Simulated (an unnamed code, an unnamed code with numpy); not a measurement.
# AcClO: pressure against V/V0, fitted and tested on a withheld row

The database entry behind the starting cell is an old determination (1949), so it need not match the best structure at ambient conditions.

System: AcClO, 2 Ac, 2 Cl and 2 O in the cell, space group P4/nmm. Cell as run: a = 4.250, b = 4.250, c = 7.080 Å, angles 90.0, 90.0, 90.0°, 6 atoms. From the study “AcClO: band edges against volume”.

Method: DFT LDA, scalar-relativistic, plane waves, PAW (unnamed code). Settings shared by all rows: cutoff 590 eV, 6×6×4 k-mesh, Gaussian occupations. A parabola through the 3 points from -4.0 to -0.3 GPa with the conduction minimum at Γ gives a gap of 4.01 eV and a slope of -56 meV/GPa at zero pressure. Semilocal functionals usually give gaps that are too small, and light masses that are too light along with them. Spin–orbit coupling is left out, which can shift and split bands of the heavier elements.

Results; the value marked ? is withheld:

| V/V0 | pressure (GPa) |
| --- | --- |
| 0.95 | -0.31 |
| 0.975 | -2.25 |
| 1 | ? |
| 1.025 | -5.08 |
| 1.05 | -5.68 |

What pressure should the row at V/V0 = 1 hold? Fit a suitable law to the other rows.

**Law.** The bulk modulus is B = −dP/d ln V, and it changes with volume, so the pressure is fitted as a parabola in u = ln(V/1). In symbols, P = c0 + c1 u + c2 u², with pressure in GPa.

**Fit.** Least squares on 4 rows gives c0 = -3.8849, c1 = -53.5445 and c2 = 327.685.

| V/V0 | u | computed | fit | computed − fit |
| --- | --- | --- | --- | --- |
| 0.95 | -0.051293 | -0.31 | -0.276 | -0.034 |
| 0.975 | -0.025318 | -2.25 | -2.319 | 0.069 |
| 1.025 | 0.024693 | -5.08 | -5.007 | -0.073 |
| 1.05 | 0.04879 | -5.68 | -5.717 | 0.037 |

At V = 1, where u = 0, the slope gives B = −dP/d ln V = 53.5 GPa.

**Prediction.** At V/V0 = 1, u = 0, so the law predicts -3.885 GPa. The computed value is -3.97 GPa, 0.085 below the prediction (2.2 % of it). The row lies between fitted rows, so this is an interpolation.

Wall times in the study that this comes from, which may hold more runs than are used here (unnamed code, LDA, AcClO, 6 atoms, cutoff 590 eV), all on 4 threads of AMD EPYC 9R45 (Zen 5), shared host:

| run | k-mesh | dense mesh | runs | wall time |
| --- | --- | --- | --- | --- |
| SCF | 4×4×4 | – | 1 | 1.3 s |
| relaxation of atoms | 6×6×4 | – | 1 | 8.2 s |
| SCF, dense-mesh levels and bands, from a saved state | 6×6×4 | 10×10×6 | 1 | 5.4 s |
| SCF and states at listed k-points, from a saved state | 6×6×4 | – | 15 | 1.7 to 6.1 s each |
| cell relaxation | 6×6×4 | – | 4 | 9.6 to 13 s each |
| SCF, dense-mesh levels and bands, from a saved state | 6×6×4 | 8×8×6 | 4 | 4.2 to 4.8 s each |

Each time is that of one step. Some steps read the files of earlier runs, which need not all be listed here.

[Hosts, paths, dates, database ids (printed as entryN), source tags and the programs' standing remarks are cut or masked in the printed files.]
